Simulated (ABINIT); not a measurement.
Two runs on AlN (P6_3mc).

The database entry behind the starting cell differs from later determinations by our own check (inner coordinate u about 0.002 short), so it need not match the best structure at ambient conditions.

```cif
data_structure
_symmetry_space_group_name_H-M 'P 1'
_symmetry_Int_Tables_number 1
_cell_length_a 3.1130
_cell_length_b 3.1130
_cell_length_c 4.9810
_cell_angle_alpha 90.000
_cell_angle_beta 90.000
_cell_angle_gamma 120.000
_cell_volume 41.80
loop_
_atom_site_label
_atom_site_type_symbol
_atom_site_fract_x
_atom_site_fract_y
_atom_site_fract_z
_atom_site_occupancy
Al1 Al 0.33333 0.66667 0.00000 1
Al2 Al 0.66667 0.33333 0.50000 1
N3 N 0.33333 0.66667 0.38000 1
N4 N 0.66667 0.33333 0.88000 1
```

The cell and positions come from the Crystallography Open Database and are kept as given unless a step says otherwise.

The first (ABINIT, G0W0 on PBE, norm-conserving files, 6×6×4 mesh, 182 bands, screening to 228.6 eV, Godby-Needs plasmon pole) moved the gap on the mesh from 4.22 eV to 5.61 eV.

What gap does the second give (ABINIT, G0W0 on PBE, norm-conserving files, 6×6×4 mesh, 182 bands, screening to 228.6 eV, analytic continuation)?

5.63 eV, that is +0.01 eV from the first. These two treatments agree here; that need not hold for other pole counts or grids.

In the G0W0 run levels were corrected at 1 k point alone, so a gap called «on the mesh» is the least over those, and an edge elsewhere would be missed.

Measured cost of this study's runs, whether or not they are used above (ABINIT, PBE, AlN, 4 atoms, k-mesh 6×6×4, cutoff 36 Ha), all on 8 MPI ranks of Arm Neoverse N1, shared host:

| run | bands | screening cutoff | frequencies | wall time |
| --- | --- | --- | --- | --- |
| SCF | – | – | – | 8.6 s |
| states at fixed density | 190 | – | – | 1.7 min |
| screening | 182 | 8.4 Ha | plasmon pole | 6 min |
| G0W0 self-energy | 182 | 8.4 Ha | plasmon pole | 24 s |
| screening | 182 | 8.4 Ha | – | 28 min |
| G0W0 self-energy | 182 | 8.4 Ha | – | 21 s |

Each time is that of one step. Some steps read the files of earlier runs, which need not all be listed here.

[Paths, hosts, dates, memory and timing lines, banners, echoed tables and standing remarks are left out of the program output.]

[Logs are printed without paths, hosts, clocks, repeated set-up lines and the standing remarks that a program may print on its own settings, such as how far it seeks lower states.]

[Runs of the session that timed out or met a known fault of the program may be left out.]

[Hosts, paths, dates, database ids (printed as entryN), source tags and the programs' standing remarks are cut or masked in the printed files.]

[G0W0 gaps are taken among the corrected bands and points alone; a level outside them can change the order at an edge.]

[Where the unnamed code stands beside ABINIT at settings called matched, ABINIT's density can come from a denser mesh and the files from another edition; pairs whose starting gaps differed by over 0.03 eV were left out, so agreement reads better than it is.]
